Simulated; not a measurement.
# Magnetic state of EuS from several starts

Does EuS prefer parallel or opposed moments?

Program: an electronic-structure code. Level of theory: PBEsol with U = 6 eV on Eu f; plane-wave spin-polarised DFT, collinear, default PAW files, self-consistent single point. Results are calculated unless marked as measured.

The database entry behind the starting cell differs from later determinations by our own check (0.1 to 0.3 % short, probably kX units), so it need not match the best structure at ambient conditions.

### Step 1. The starting structure

The structure is cubic, space group Fm-3m (No. 225). Conventional cell: a = 5.957 Å, b = 5.957 Å, c = 5.957 Å, α = 90.00°, β = 90.00°, γ = 90.00°. Nearest to Eu lie 6 S at 2.98 Å. S has 6 Eu at 2.98 Å nearest. Farther neighbours and most contacts between anions are not listed.

### Step 2. Run 1 (ferro +)

The first start has every moment pointing the same way.

File input.yaml:

```yaml
crystal:
  lattice:
    - [0.0, 2.9785, 2.9785]
    - [2.9785, 0.0, 2.9785]
    - [2.9785, 2.9785, 0.0]
  atoms:
    - { symbol: Eu, position: [0.0, 0.0, 0.0], spin: 7.0 }
    - { symbol: S, position: [0.5, 0.5, 0.5] }
magnetization:
  spin_polarized: true
kpoints:
  mp_grid: { grid: [10, 10, 10] }
hamiltonian:
  xc: pbesol
  hubbard: { sites: [{ species: Eu, l: f, u_eff: 6.0 }] }
scf:
  occupations: { method: fermi_dirac, width: 0.02 }
  lower_state_search: "off"
checkpoint:
  write: ground.run
  compress: false
  write_wavefunctions: false
  write_every: 100000
```

On the command line:

```sh
dft run input.yaml --threads 4 --pin off --max-ram 8192MiB --backend cpu --events-out ev --progress --plain --runs-dir out
```

Numbers of over 12 decimals in the logs are rounded to 6 here.

What it wrote:

```text
Eu: projections on atomic orbitals take those of the free atom [Kr 4d10] 4f7 5s2 5p6 5d0 6s2, of charge +0.00 (hamiltonian.pseudopotentials.projection_atoms); the dataset's partial waves leave at most 1.0e-3 of an orbital's norm unspanned inside its sphere
S: projections on atomic orbitals take those of the free atom [Ne] 3s2 3p4, of charge +0.00 (hamiltonian.pseudopotentials.projection_atoms); the dataset's partial waves leave at most 1.6e-7 of an orbital's norm unspanned inside its sphere
Engine: dft, aarch64-unknown-linux-gnu
Pseudopotentials: kind: paw
Pseudopotential: Eu, paw, valence charge 17, recommended cutoff 420 eV (normal), Eu.paw
Pseudopotential: S, paw, valence charge 6, recommended cutoff 420 eV (normal), S.paw
Functional definition: PBEsol
  exchange = pbesol_x
  correlation = pbesol_c
Crystal: 2 atoms, lattice volume = 52.847 Å³
Basis set: ecut = 420 eV, 1037 PW (Γ)
Bands: 19, of which v1, the nominal top of the filled ones, is band 12 counted from 1 (11 counted from 0)
Symmetry: 48 space group operations
Space group: Fm-3m (ITA 225), of the structure as read, at distance tolerance 3.8e-5 Å
Magnetic group: BNS 225.116 (UNI 1618), of the structure as read, at distance tolerance 3.8e-5 Å
k-points: 47 of 1000
Non-local potential: Eu, projectors of the file, l = 0: 3, l = 1: 2, l = 2: 2, l = 3: 3
Non-local potential: S, projectors of the file, l = 0: 2, l = 1: 2, l = 2: 2
PAW form: soft (Blöchl's): semilocal exchange-correlation on the pseudo side does not see the compensation charge
PAW frozen core: Eu, regenerated for the run's functional, and the local potential with it (the file was generated under x = pbe(κ = 0.804, μ = 0.219515), c = pbe(β = 0.066725))
PAW frozen core: S, regenerated for the run's functional, and the local potential with it (the file was generated under x = pbe(κ = 0.804, μ = 0.219515), c = pbe(β = 0.066725))
PAW one-centre angular grid: Eu, 590 points (default); XC on 64 Gauss nodes
PAW one-centre angular grid: S, 110 points (default); XC on 64 Gauss nodes
Initial density: superposition of atomic densities (chi_scale 0.1, normalization cell)
Starting moments: Σ|m| = 7 μB on 1 of 2 sites
Initial wavefunctions: pseudopotential atomic-orbital guess
Functional: x = pbesol(κ = 0.804, μ = 0.123457), c = pbesol(β = 0.046)
SCF iter   1: F=—  HF=-9551.596270 eV  |F-HF|=—  |Δ(HF+E_count)|=         —  Δρ=2.82e-1 (↑2.82e-1 ↓2.13e-1)  dr2=2.74e0  dr2_m=2.95e1  M=7.000 μB ∫|m|=7.276 μB  β_m=1.00  ethr=3.10e-3  ⟨swp⟩=6.0  Hψ=8572  notcnv=0
preconditioner: auto → none  [insulator: Δε(μ)=1.383 eV  Ē_g=13.167 eV  σ=0.020 eV  W_gap=1.00  n_scr=14 (ndim 8)  ℏωp=23.4 eV  f_vac=0.000  D(μ)=0.00/eV (n_scr^D=0)  ε∞_Penn≈4.2]
SCF iter   2: F=—  HF=-9544.266629 eV  |F-HF|=—  |Δ(HF+E_count)|=    7.33e0  Δρ=3.59e-2 (↑3.59e-2 ↓2.29e-2)  dr2=2.56e-1  dr2_m=3.67e-1  M=7.000 μB ∫|m|=7.189 μB  β_m=1.00  ethr=3.10e-3  ⟨swp⟩=3.4  Hψ=5185  notcnv=0  defer=146
SCF iter   3: F=—  HF=-9547.626544 eV  |F-HF|=—  |Δ(HF+E_count)|=    3.36e0  Δρ=1.07e-2 (↑1.07e-2 ↓5.33e-3)  dr2=6.65e-2  dr2_m=1.03e-2  M=7.000 μB ∫|m|=7.168 μB  β_m=1.00  ethr=1.11e-3  ⟨swp⟩=3.9  Hψ=3774  notcnv=0  defer=146
SCF iter   4: F=—  HF=-9550.727196 eV  |F-HF|=—  |Δ(HF+E_count)|=    3.10e0  Δρ=5.20e-3 (↑4.75e-3 ↓5.20e-3)  dr2=1.27e-2  dr2_m=6.83e-3  M=7.000 μB ∫|m|=7.155 μB  β_m=0.30  ethr=2.89e-4  ⟨swp⟩=3.5  Hψ=3996  notcnv=0  defer=150
Mixer restart at iter 4: flushing history
spin-set hold released at iteration 4 (site moments contracting): the magnetisation degrees of freedom join the quasi-Newton model from the next iteration; the mixer history was flushed
SCF iter   5: F=—  HF=-9552.139080 eV  |F-HF|=—  |Δ(HF+E_count)|=    1.41e0  Δρ=6.28e-3 (↑3.90e-3 ↓6.28e-3)  dr2=1.19e-2  dr2_m=8.60e-3  M=7.000 μB ∫|m|=7.150 μB  β_m=0.64  ethr=5.52e-5  ⟨swp⟩=3.7  Hψ=4003  notcnv=0  defer=151
SCF iter   6: F=—  HF=-9553.439509 eV  |F-HF|=—  |Δ(HF+E_count)|=    1.30e0  Δρ=9.16e-3 (↑9.16e-3 ↓8.81e-4)  dr2=3.27e-2  dr2_m=1.17e-2  M=7.000 μB ∫|m|=7.136 μB  β_m=0.54  ethr=5.17e-5  ⟨swp⟩=5.2  Hψ=5464  notcnv=0  defer=159
SCF iter   7: F=—  HF=-9553.426774 eV  |F-HF|=—  |Δ(HF+E_count)|=   1.27e-2  Δρ=1.75e-3 (↑1.22e-3 ↓1.75e-3)  dr2=5.80e-4  dr2_m=9.91e-4  M=7.000 μB ∫|m|=7.142 μB  β_m=0.60  ethr=5.17e-5  ⟨swp⟩=3.8  Hψ=4568  notcnv=0  defer=158
SCF iter   8: F=—  HF=-9553.428555 eV  |F-HF|=—  |Δ(HF+E_count)|=   1.78e-3  Δρ=7.09e-4 (↑7.09e-4 ↓6.80e-4)  dr2=2.24e-4  dr2_m=2.07e-4  M=7.000 μB ∫|m|=7.142 μB  β_m=0.60  ethr=2.52e-6  ⟨swp⟩=2.6  Hψ=3578  notcnv=0  defer=154
SCF iter   9: F=—  HF=-9553.428641 eV  |F-HF|=—  |Δ(HF+E_count)|=   8.65e-5  Δρ=2.43e-4 (↑1.79e-4 ↓2.43e-4)  dr2=3.35e-5  dr2_m=1.78e-5  M=7.000 μB ∫|m|=7.142 μB  β_m=0.56  ethr=9.75e-7  ⟨swp⟩=2.4  Hψ=2907  notcnv=0  defer=154
SCF iter  10: F=—  HF=-9553.428641 eV  |F-HF|=—  |Δ(HF+E_count)|=   2.06e-7  Δρ=5.12e-5 (↑3.24e-5 ↓5.12e-5)  dr2=1.08e-7  dr2_m=8.20e-7  M=7.000 μB ∫|m|=7.142 μB  β_m=0.70  ethr=1.46e-7  ⟨swp⟩=2.4  Hψ=2674  notcnv=0  defer=154
SCF iter  11: F=-9553.428642 eV  HF=-9553.428642 eV  |F-HF|=4.51e-9  |Δ(HF+E_count)|=   5.20e-7  Δρ=3.02e-6 (↑2.69e-6 ↓3.02e-6)  dr2=1.35e-9  dr2_m=2.60e-9  M=7.000 μB ∫|m|=7.142 μB  ethr=4.35e-10  ⟨swp⟩=8.0  Hψ=8835  notcnv=0
SCF 1 converged in 11 iterations: F = -9553.428642 eV  dr2 = 1.35e-9
  greatest PAW one-centre occupation: 1.000 electrons in one spin orbital (limit 2), on the Eu atom at site 0 (counted from 0), in its partial waves of l = 0
SCF converged after 11 iterations
Magnetization: 7.0000 μB (15.0000 up, 8.0000 down)
Absolute magnetization: 7.1423 μB (∫|ρ↑−ρ↓|, with the PAW one-centre terms)
Spin contamination: 0.0095 ħ² per cell (⟨S²⟩ above its minimum at these occupations)
Per-site moments (μB) at R_I (Å): [(6.859568, 1.22863125), (-0.067331, 1.22863125)]
Free energy (F): -9553.428642 eV
Harris-Foulkes:  -9553.428642 eV  (|F-HF|=4.51e-9)
Internal energy: -9553.428642 eV  (E = F + TS)
E sigma→0 (E₀):  -9553.428642 eV
Fermi energy:    9.137567 eV
--- Per-component energies (eV) ---
  E_band       = -21.232177
  E_kinetic    = 457.865976
  E_local      = -2166.877973  (includes V_loc(G=0)·N_el)
  E_nonlocal   = 511.170516
  E_hartree    = 860.710594
  E_xc         = -271.978875
  E_vxc        = -289.680158  (∫ρ·V_xc dr)
  E_hubbard    = 0.137530  (on-site DFT+U / exact-exchange correction)
  E_vhub       = -20.667759  (the Hubbard potential's part of the band-sum identity)
  E_paw        = -6875.460508  (= ΣΔE_a)
  E_vpaw       = -234.464627  (= ΣTr[D̂ρ^β])
  E_aug_tail   = 0.000001  (compensation charges beyond the density's cutoff)
  E_ewald      = -2069.644683
  E_core_change = 0.648780  (= ΣΔE_core)
  E_smearing   = -0.000000  (= −TS)
  E_closure    = -0.000000  (closes the sum)
  Σ components = -9553.428642   (vs F -9553.428642, Δ=0.00e0)
Occupation matrices written to <dir>
```

Wall time 2 s (4 threads of Arm Neoverse V2, shared host); peak memory 0.4 GiB.

The column dr2 measures how far the density is from self-consistency, as an energy; F and HF (Harris–Foulkes) agree once it is small.

Site moment by atom:

```tsv
atom	site moment (μB)
Eu1	6.86
S2	-0.07
```

The run ends ferromagnetic, with moments up to 6.86 μB.

### Step 3. Start 2: antiferro q=(0,1/2,1/2) +−

Wavevectors q are in fractions of the reciprocal vectors of the first cell as typed.

Now an order with opposed moments, at the same cutoff and smearing.

This order needs a doubled cell of 4 atoms.

input.yaml, the sections that differ from step 2:

```yaml
crystal:
  lattice:
    - [0.0, 2.9785, 2.9785]
    - [5.957, 0.0, 5.957]
    - [5.957, 2.9785, 2.9785]
  atoms:
    - { symbol: Eu, position: [0.0, 0.0, 0.0], spin: 7.0 }
    - { symbol: Eu, position: [0.0, 0.5, 0.0], spin: -7.0 }
    - { symbol: S, position: [0.5, 0.0, 0.5] }
    - { symbol: S, position: [0.5, 0.5, 0.5] }
kpoints:
  mp_grid: { grid: [10, 5, 10] }
output:
  write_density: true
  write_potential: true
  elf: true
  volumetric_format: npy
# magnetization, hamiltonian, scf, checkpoint: as in step 2
```

What it wrote:

```text
basis.fft_grid_basis auto: the FFT boxes are laid along the combinations [[1, 0, 0], [-1, 1, 0], [0, -1, 1]] of the cell's own vectors, 4.212, 7.296 and 4.212 Å long. The dense box has 30×50×30 points. Along the cell's own vectors, as sized, it would have 30×60×50, 2.00 times as many. basis.fft_grid_basis: typed keeps the cell's own vectors: state it where this run's energies or levels are differenced outside the eng [...]
[...]
Crystal: 4 atoms, lattice volume = 105.695 Å³
Basis set: ecut = 420 eV, 2071 PW (Γ), FFT grids on a1, −a1+a2, −a2+a3
Bands: 36, of which v1, the nominal top of the filled ones, is band 23 counted from 1 (22 counted from 0)
Symmetry: 16 space group operations
[...]
k-points: 63 of 500
[...]
Starting moments: Σ|m| = 14 μB on 2 of 4 sites
Starting magnetic order: antiferromagnet; a translation exchanges its spin sublattices: spin-degenerate at every k-point
[...]
SCF iter   1: F=—  HF=-19103.386362 eV  |F-HF|=—  |Δ(HF+E_count)|=         —  Δρ=2.50e-1 (↑2.50e-1 ↓2.50e-1)  dr2=5.52e0  dr2_m=5.92e1  M=0.000 μB ∫|m|=14.345 μB  β_m=1.00  ethr=3.10e-3  ⟨swp⟩=6.0  Hψ=8802  notcnv=0  defer=2
[...]
spin=Collinear: Resta preconditioning applied to the charge; magnetization (m = ρ↑ − ρ↓) channel mixes plain (no charge-response kernel on spin).
SCF iter   2: F=—  HF=-19088.408888 eV  |F-HF|=—  |Δ(HF+E_count)|=    1.50e1  Δρ=3.71e-2 (↑3.71e-2 ↓3.71e-2)  dr2=1.35e0  dr2_m=1.03e0  M=0.000 μB ∫|m|=14.188 μB  β_m=1.00  ethr=3.10e-3  ⟨swp⟩=3.4  Hψ=6490  notcnv=0  defer=406
[...]
SCF iter  12: F=-19106.841322 eV  HF=-19106.841322 eV  |F-HF|=1.02e-8  |Δ(HF+E_count)|=   1.27e-8  Δρ=1.65e-6 (↑1.65e-6 ↓1.65e-6)  dr2=9.65e-9  dr2_m=3.74e-10  M=0.000 μB ∫|m|=14.097 μB  ethr=2.17e-10  ⟨swp⟩=16.7  Hψ=13677  notcnv=0
SCF 1 converged in 12 iterations: F = -19106.841322 eV  dr2 = 9.65e-9
[...]
SCF converged after 12 iterations
Magnetization: 0.0000 μB (23.0000 up, 23.0000 down)
Absolute magnetization: 14.0967 μB (∫|ρ↑−ρ↓|, with the PAW one-centre terms)
[...]
Per-site moments (μB) at R_I (Å): [(6.853681, 1.228631), (-6.853681, 1.22863125), (0.023642, 1.22863125), (-0.023642, 1.228631)]
Free energy (F): -19106.841322 eV
[...]
Internal energy: -19106.841322 eV  (E = F + TS)
E sigma→0 (E₀):  -19106.841322 eV
Fermi energy:    9.141623 eV
[...]
--- Band table (eV; the first three rows and the last of 126) ---
  k-point 0 ↑: bands = [... 19 lower, 8.0267, 8.5031, 8.6163, 8.6163, 9.6612, 11.2297, 11.6772, 11.6772, ... 9 higher]
  k-point 1 ↑: bands = [... 19 lower, 7.9803, 8.3090, 8.4019, 8.4716, 10.0111, 11.5704, 11.8548, 11.8785, ... 9 higher]
  k-point 2 ↑: bands = [... 19 lower, 7.8945, 8.0203, 8.1144, 8.1940, 10.7867, 11.7726, 12.3378, 12.4058, ... 9 higher]
  k-point 62 ↓: bands = [... 19 lower, 7.8263, 7.8263, 7.8455, 8.0050, 11.5256, 11.5256, 13.2619, 13.2619, ... 9 higher]
Occupation matrices written to <dir>
```

Run time: 5.5 s. Hardware: 4 threads; peak memory 0.72 GiB; 20 s of CPU time.

Site moment by atom:

```tsv
atom	site moment (μB)
Eu1	6.85
Eu2	-6.85
S3	0.02
S4	-0.02
```

The run ends antiferromagnetic, with moments up to 6.85 μB, 3.99 meV an atom above the first run in free energy.

### Step 4. Order 3, typed as antiferro q=(0,0,1/2) +−

The density is converged from the given moments; the state reached depends on that start.

The cell is doubled to 4 atoms to hold this order.

This run holds the same structure in another cell (b 8.424 → 4.212 Å, c 7.296 → 8.424 Å, α 30.0 → 60.0°, β 54.7 → 60.0°).

input.yaml, the sections that differ from step 3:

```yaml
crystal:
  lattice:
    - [0.0, 2.9785, 2.9785]
    - [2.9785, 0.0, 2.9785]
    - [5.957, 5.957, 0.0]
  atoms:
    - { symbol: Eu, position: [0.0, 0.0, 0.0], spin: 7.0 }
    - { symbol: Eu, position: [0.0, 0.0, 0.5], spin: -7.0 }
    - { symbol: S, position: [0.5, 0.5, 0.25] }
    - { symbol: S, position: [0.5, 0.5, 0.75] }
kpoints:
  mp_grid: { grid: [10, 10, 5] }
# magnetization, hamiltonian, scf, checkpoint: as in step 3
# output: removed
```

What it wrote:

```text
[...]
Crystal: 4 atoms, lattice volume = 105.695 Å³
Basis set: ecut = 420 eV, 2093 PW (Γ)
Bands: 36, of which v1, the nominal top of the filled ones, is band 23 counted from 1 (22 counted from 0)
Symmetry: 12 space group operations
[...]
k-points: 58 of 500
[...]
Starting moments: Σ|m| = 14 μB on 2 of 4 sites
[...]
Absolute magnetization: 14.1702 μB (∫|ρ↑−ρ↓|, with the PAW one-centre terms)
[...]
Per-site moments (μB) at R_I (Å): [(6.860997, 1.228631), (-6.860997, 1.22863125), (1.3291434222031803e-17, 1.22863125), (-3.64508817245849e-17, 1.228631)]
Free energy (F): -19106.847654 eV
[...]
Internal energy: -19106.847654 eV  (E = F + TS)
E sigma→0 (E₀):  -19106.847654 eV
Fermi energy:    9.097832 eV
[...]
Occupation matrices written to <dir>
[key lines of the parts left out:]
SCF converged after 12 iterations
Magnetization: 0.0000 μB (23.0000 up, 23.0000 down)
```

Wall time 4.4 s (4 threads); peak memory 0.69 GiB; 17 s of CPU time.

Site moment by atom:

```tsv
atom	site moment (μB)
Eu1	6.86
Eu2	-6.86
S3	0.00
S4	0.00
```

The run ends antiferromagnetic, with moments up to 6.86 μB, 2.41 meV an atom above the first run in free energy.

### Step 5. Energies of the orders

Lowest of the starts tried; no proof of the ground state. Ranking, by row:

```tsv
typed order	final state	order kept	energy over the lowest (meV an atom)	energy (meV a magnetic atom)	largest moment (μB)	net moment (μB a cell)	atoms
ferro +	ferromagnetic	yes	0	0	6.86	7	2
antiferro q=(0,0,1/2) +-	antiferromagnetic	yes	2.407	4.815	6.861	0	4
antiferro q=(0,1/2,1/2) +-	antiferromagnetic	yes	3.99	7.981	6.854	0	4
```

### Step 6. Do the couplings give these energies?

Couplings from a run on the lowest state (constrained moments), the nearest shells, then any above a tenth of the largest J:

```tsv
pair	distance (Å)	mean J (meV)	range within the shell (meV)
Eu–Eu	4.21	0.536	0
Eu–Eu	5.96	-0.112	0
Eu–Eu	7.30	0.00244	0
Eu–Eu	8.42	0.00807	0
Eu–Eu	9.42	0.00149	0
Eu–Eu	10.32	5.0e-5	0
```

With E = −Σ J e·e over ordered pairs, summed pair by pair out to 11.14 Å, the orders cost (meV a magnetic atom):

```tsv
typed order	self-consistent	from the couplings
ferro +	0.0	0.0
antiferro q=(0,0,1/2) +-	4.8	5.2
antiferro q=(0,1/2,1/2) +-	8.0	8.7
```

### Step 7. Results

| Item | Value |
| --- | --- |
| lowest state found | ferromagnetic (typed ferro +) |
| largest site moment in that state | 6.86 μB |
| net moment a cell in that state | 7 μB |
| next state | antiferromagnetic, 4.81 meV a magnetic atom higher |

**Reading.** Of the runs that finished, the ferromagnetic state from the start «ferro +» lies lowest, with moments up to 6.86 μB, 4.8 meV a magnetic atom below the next, an antiferromagnetic state. The moments on Eu change by no more than 1 % between the orders, so they keep their size. The couplings rank the orders as the self-consistent runs do; the largest miss is 0.725 meV, on an order at 7.98 meV.

Caveats: Only 3 distinct collinear end states were compared; further patterns, canted and longer-period orders are not in the ranking. The cell is a database entry; whether it is the phase that this substance takes at low temperature was not checked, so the results belong to this structure alone. The program's own search for lower states was off in the run that this rests on. The 4f shell is half filled, so it carries no orbital moment to first order.

[Logs and program files are shortened in this print: banners, set-up blocks, solver, clock and traceback lines can be left out without a mark of their own.]

[Logs are printed without paths, hosts, clocks, repeated set-up lines and the standing remarks that a program may print on its own settings, such as how far it seeks lower states.]

[Hosts, paths, dates, database ids (printed as entryN), source tags and the programs' standing remarks are cut or masked in the printed files.]

[Where a cell is said to come from a database of computed structures, the database is the Materials Project.]
